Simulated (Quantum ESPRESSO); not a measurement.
**Dielectric function and optical constants of K2S**

Wanted: where K2S starts to absorb, how strongly, and its refractive index.

Method: DFT, PBE, plane waves with norm-conserving potentials (PseudoDojo), scalar-relativistic, independent-particle optical response without local fields and without the non-local commutator, in Quantum ESPRESSO 7.5.

**1. Set-up**

It takes space group Fm-3m (No. 225, cubic). Conventional cell: a = 7.391 Å, b = 7.391 Å, c = 7.391 Å, α = 90.00°, β = 90.00°, γ = 90.00°. K has 4 S at 3.20 Å nearest. Nearest to S lie 8 K at 3.20 Å. Farther neighbours and most contacts between anions are not listed.

**2. Ground state**

First the ground state: is it a metal or has it a gap?

This step: DFT, PBE, plane waves with norm-conserving potentials (PseudoDojo), scalar-relativistic, ground state (Quantum ESPRESSO 7.5).

Contents of scf.in:

```
&control
  calculation = 'scf'
  prefix = 'x'
  outdir = './tmp'
  pseudo_dir = './'
  verbosity = 'high'
/
&system
  ibrav = 0
  nat = 3
  ntyp = 2
  ecutwfc = 70
  occupations = 'smearing'
  smearing = 'fd'
  degauss = 0.003675
  nbnd = 16
/
&electrons
  conv_thr = 1e-09
  electron_maxstep = 100
/
ATOMIC_SPECIES
  K 1.0 K.upf
  S 1.0 S.upf
CELL_PARAMETERS angstrom
  0.000000000000 3.695500000000 3.695500000000
  3.695500000000 0.000000000000 3.695500000000
  3.695500000000 3.695500000000 0.000000000000
ATOMIC_POSITIONS crystal
  K 0.750000000000 0.750000000000 0.750000000000
  K 0.250000000000 0.250000000000 0.250000000000
  S 0.000000000000 0.000000000000 0.000000000000
K_POINTS automatic
  5 5 5 0 0 0
```

Launch:

```
> mpirun -n 4 pw.x -nk 4 -in scf.in
```

What it wrote:

```text
for quantum simulation of materials; please cite

     using ibrav=0 with symmetry is DISCOURAGED, use correct ibrav instead

     G-vector sticks info
     --------------------
     sticks:   dense  smooth     PW     G-vecs:    dense   smooth      PW
     Sum        1891    1891    517                53977    53977    7991

     Using Slab Decomposition

     bravais-lattice index     =            0
     lattice parameter (alat)  =       9.8761  a.u.
     unit-cell volume          =     681.1554 (a.u.)^3
     number of atoms/cell      =            3
     number of atomic types    =            2
     number of electrons       =        24.00
     number of Kohn-Sham states=           16
     kinetic-energy cutoff     =      70.0000  Ry
     charge density cutoff     =     280.0000  Ry
     scf convergence threshold =      1.0E-09
     mixing beta               =       0.7000
     number of iterations used =            8  plain     mixing
     Exchange-correlation= PBE
                           (   1   4   3   4   0   0   0)

     celldm(1)=   9.876136  celldm(2)=   0.000000  celldm(3)=   0.000000
     celldm(4)=   0.000000  celldm(5)=   0.000000  celldm(6)=   0.000000

     crystal axes: (cart. coord. in units of alat)
               a(1) = (   0.000000   0.707107   0.707107 )
               a(2) = (   0.707107   0.000000   0.707107 )
               a(3) = (   0.707107   0.707107   0.000000 )

     reciprocal axes: (cart. coord. in units 2 pi/alat)
               b(1) = ( -0.707107  0.707107  0.707107 )
               b(2) = (  0.707107 -0.707107  0.707107 )
               b(3) = (  0.707107  0.707107 -0.707107 )

     ./K.upf
     Pseudo is Norm-conserving + core correction, Zval =  9.0
     Generated using ONCVPSP code by D. R. Hamann
     Using radial grid of 2222 points,  6 beta functions with:
                l(1) =   0
                l(2) =   0
                l(3) =   1
                l(4) =   1
                l(5) =   2
                l(6) =   2

     ./S.upf
     Pseudo is Norm-conserving + core correction, Zval =  6.0
     Generated using ONCVPSP code by D. R. Hamann
     Using radial grid of 1146 points,  6 beta functions with:
                l(1) =   0
                l(2) =   0
                l(3) =   1
                l(4) =   1
                l(5) =   2
                l(6) =   2

     atomic species   valence    mass     pseudopotential
     K                 9.00     1.00000     K ( 1.00)
     S                 6.00     1.00000     S ( 1.00)

     48 Sym. Ops., with inversion, found

                                    s                        frac. trans.

     [... symmetry matrices left out ...]
   Cartesian axes

     site n.     atom                  positions (alat units)
         1        K      tau(   1) = (   1.0606602   1.0606602   1.0606602  )
         2        K      tau(   2) = (   0.3535534   0.3535534   0.3535534  )
         3        S      tau(   3) = (   0.0000000   0.0000000   0.0000000  )

   Crystallographic axes

     site n.     atom                  positions (cryst. coord.)
         1        K      tau(   1) = (  0.7500000  0.7500000  0.7500000  )
         2        K      tau(   2) = (  0.2500000  0.2500000  0.2500000  )
         3        S      tau(   3) = (  0.0000000  0.0000000  0.0000000  )

     number of k points=    10  Fermi-Dirac smearing, width (Ry)=  0.0037
                       cart. coord. in units 2pi/alat
        k(    1) = (   0.0000000   0.0000000   0.0000000), wk =   0.0160000
        k(    2) = (   0.1414214   0.1414214  -0.1414214), wk =   0.1280000
        k(    3) = (   0.2828427   0.2828427  -0.2828427), wk =   0.1280000
        k(    4) = (   0.2828427  -0.0000000   0.0000000), wk =   0.0960000
        k(    5) = (   0.4242641   0.1414214  -0.1414214), wk =   0.3840000
        k(    6) = (  -0.1414214  -0.4242641   0.4242641), wk =   0.3840000
        k(    7) = (   0.0000000  -0.2828427   0.2828427), wk =   0.1920000
        k(    8) = (   0.5656854  -0.0000000   0.0000000), wk =   0.0960000
        k(    9) = (   0.0000000  -0.5656854   0.5656854), wk =   0.1920000
        k(   10) = (  -0.1414214  -0.4242641   0.7071068), wk =   0.3840000

                       cryst. coord.
        k(    1) = (   0.0000000   0.0000000   0.0000000), wk =   0.0160000
        k(    2) = (  -0.0000000  -0.0000000   0.2000000), wk =   0.1280000
        k(    3) = (  -0.0000000  -0.0000000   0.4000000), wk =   0.1280000
        k(    4) = (  -0.0000000   0.2000000   0.2000000), wk =   0.0960000
        k(    5) = (  -0.0000000   0.2000000   0.4000000), wk =   0.3840000
        k(    6) = (   0.0000000   0.2000000  -0.4000000), wk =   0.3840000
        k(    7) = (   0.0000000   0.2000000  -0.2000000), wk =   0.1920000
        k(    8) = (  -0.0000000   0.4000000   0.4000000), wk =   0.0960000
        k(    9) = (   0.0000000   0.4000000  -0.4000000), wk =   0.1920000
        k(   10) = (   0.2000000   0.4000000  -0.4000000), wk =   0.3840000

     Dense  grid:    53977 G-vectors     FFT dimensions: (  54,  54,  54)

     Initial potential from superposition of free atoms

     starting charge      23.9615, renormalised to      24.0000
     Starting wfcs are   14 randomized atomic wfcs +    2 random wfcs

     Self-consistent Calculation

     iteration #  1     ecut=    70.00 Ry     beta= 0.70
     Davidson diagonalization with overlap

            68 MiB given to the printing process from OS
            42 MiB allocation reported by mallinfo(arena+hblkhd)
------------------
     ethr =  1.00E-02,  avg # of iterations =  6.3

     total energy              =    -142.37297973 Ry
     estimated scf accuracy    <       0.35171550 Ry

     iteration #  2     ecut=    70.00 Ry     beta= 0.70
     Davidson diagonalization with overlap

            90 MiB given to the printing process from OS
            57 MiB allocation reported by mallinfo(arena+hblkhd)
------------------
     ethr =  1.47E-03,  avg # of iterations =  4.1

     total energy              =    -142.46250720 Ry
     estimated scf accuracy    <       0.31498359 Ry

     iteration #  3     ecut=    70.00 Ry     beta= 0.70
     Davidson diagonalization with overlap

            92 MiB given to the printing process from OS
            59 MiB allocation reported by mallinfo(arena+hblkhd)
------------------
     ethr =  1.31E-03,  avg # of iterations =  2.0

     total energy              =    -142.52872900 Ry
     estimated scf accuracy    <       0.00279002 Ry

     iteration #  4     ecut=    70.00 Ry     beta= 0.70
     Davidson diagonalization with overlap

            93 MiB given to the printing process from OS
            61 MiB allocation reported by mallinfo(arena+hblkhd)
------------------
     ethr =  1.16E-05,  avg # of iterations = 12.6

     total energy              =    -142.53013791 Ry
     estimated scf accuracy    <       0.00108852 Ry

     iteration #  5     ecut=    70.00 Ry     beta= 0.70
     Davidson diagonalization with overlap

            95 MiB given to the printing process from OS
            62 MiB allocation reported by mallinfo(arena+hblkhd)
------------------
     ethr =  4.54E-06,  avg # of iterations =  2.0

     total energy              =    -142.53018357 Ry
     estimated scf accuracy    <       0.00011040 Ry

     iteration #  6     ecut=    70.00 Ry     beta= 0.70
     Davidson diagonalization with overlap

            97 MiB given to the printing process from OS
            64 MiB allocation reported by mallinfo(arena+hblkhd)
------------------
     ethr =  4.60E-07,  avg # of iterations =  5.0

     total energy              =    -142.53021696 Ry
     estimated scf accuracy    <       0.00000162 Ry

     iteration #  7     ecut=    70.00 Ry     beta= 0.70
     Davidson diagonalization with overlap

            98 MiB given to the printing process from OS
            66 MiB allocation reported by mallinfo(arena+hblkhd)
------------------
     ethr =  6.75E-09,  avg # of iterations =  4.8

     total energy              =    -142.53021892 Ry
     estimated scf accuracy    <       0.00000031 Ry

     iteration #  8     ecut=    70.00 Ry     beta= 0.70
     Davidson diagonalization with overlap

           100 MiB given to the printing process from OS
            67 MiB allocation reported by mallinfo(arena+hblkhd)
------------------
     ethr =  1.31E-09,  avg # of iterations =  2.8

     total energy              =    -142.53021903 Ry
     estimated scf accuracy    <       0.00000012 Ry

     iteration #  9     ecut=    70.00 Ry     beta= 0.70
     Davidson diagonalization with overlap

           101 MiB given to the printing process from OS
            69 MiB allocation reported by mallinfo(arena+hblkhd)
------------------
     ethr =  4.79E-10,  avg # of iterations =  2.0

     total energy              =    -142.53021906 Ry
     estimated scf accuracy    <          3.7E-09 Ry

     iteration # 10     ecut=    70.00 Ry     beta= 0.70
     Davidson diagonalization with overlap

           103 MiB given to the printing process from OS
            71 MiB allocation reported by mallinfo(arena+hblkhd)
------------------
     ethr =  1.55E-11,  avg # of iterations =  4.2

     End of self-consistent calculation

          k = 0.0000 0.0000 0.0000 (  6735 PWs)   bands (ev):

   -26.4973 -26.4133 -10.0924 -10.0924 -10.0924  -9.8515  -9.8515  -9.8515
    -6.9050   2.5120   2.5120   2.5120   5.1088   8.1805   8.1805  10.1950

     occupation numbers
     1.0000   1.0000   1.0000   1.0000   1.0000   1.0000   1.0000   1.0000
     1.0000   1.0000   1.0000   1.0000   0.0000   0.0000   0.0000   0.0000

          k = 0.1414 0.1414-0.1414 (  6717 PWs)   bands (ev):

   -26.4889 -26.4210 -10.0845 -10.0724 -10.0724  -9.9107  -9.8773  -9.8773
    -6.8312   2.2896   2.5573   2.5573   5.8525   8.2456   8.2457   9.4685

     occupation numbers
     1.0000   1.0000   1.0000   1.0000   1.0000   1.0000   1.0000   1.0000
     1.0000   1.0000   1.0000   1.0000   0.0000   0.0000   0.0000   0.0000

          k = 0.2828 0.2828-0.2828 (  6724 PWs)   bands (ev):

   -26.4674 -26.4414 -10.0813 -10.0170 -10.0170  -9.9904  -9.9420  -9.9420
    -6.7206   2.1112   2.6312   2.6312   7.0368   8.2291   8.4740   8.4740

     occupation numbers
     1.0000   1.0000   1.0000   1.0000   1.0000   1.0000   1.0000   1.0000
     1.0000   1.0000   1.0000   1.0000   0.0000   0.0000   0.0000   0.0000

     [... further k points left out ...]

     the Fermi energy is     3.9221 ev

!    total energy              =    -142.53021906 Ry
     estimated scf accuracy    <          2.2E-11 Ry
     smearing contrib. (-TS)   =      -0.00000000 Ry
     internal energy E=F+TS    =    -142.53021906 Ry

     The total energy is F=E-TS. E is the sum of the following terms:
     one-electron contribution =     -54.22286833 Ry
     hartree contribution      =      33.80837403 Ry
     xc contribution           =     -32.07773033 Ry
     ewald contribution        =     -90.03799442 Ry

     convergence has been achieved in  10 iterations

     XML data file, charge density, pseudopotentials, collected wavefunctions

                                        0.00s GPU  (     163 calls)

=------------------------------------------------------------------------------=
   JOB DONE.
=------------------------------------------------------------------------------=
```

Wall time 7.9 s (4 MPI ranks of Arm Neoverse V2, shared host); peak memory 0.1 GiB.

Read-outs, printed or worked out from the files:

```
total energy           : -142.5 Ry
gap on the k-mesh      : 2.405 eV
direct gap on the mesh : 2.597 eV
```

There is a gap, 2.41 eV on this mesh (points off the mesh can give less), so no carriers' term is needed.

(Part 1 of 3 ends here.)

[Machine, clock, banner and «Message from routine» lines are left out of the logs.]

[Logs are printed without paths, hosts, clocks, repeated set-up lines and the standing remarks that a program may print on its own settings, such as how far it seeks lower states.]

[Hosts, paths, dates, database ids (printed as entryN), source tags and the programs' standing remarks are cut or masked in the printed files.]
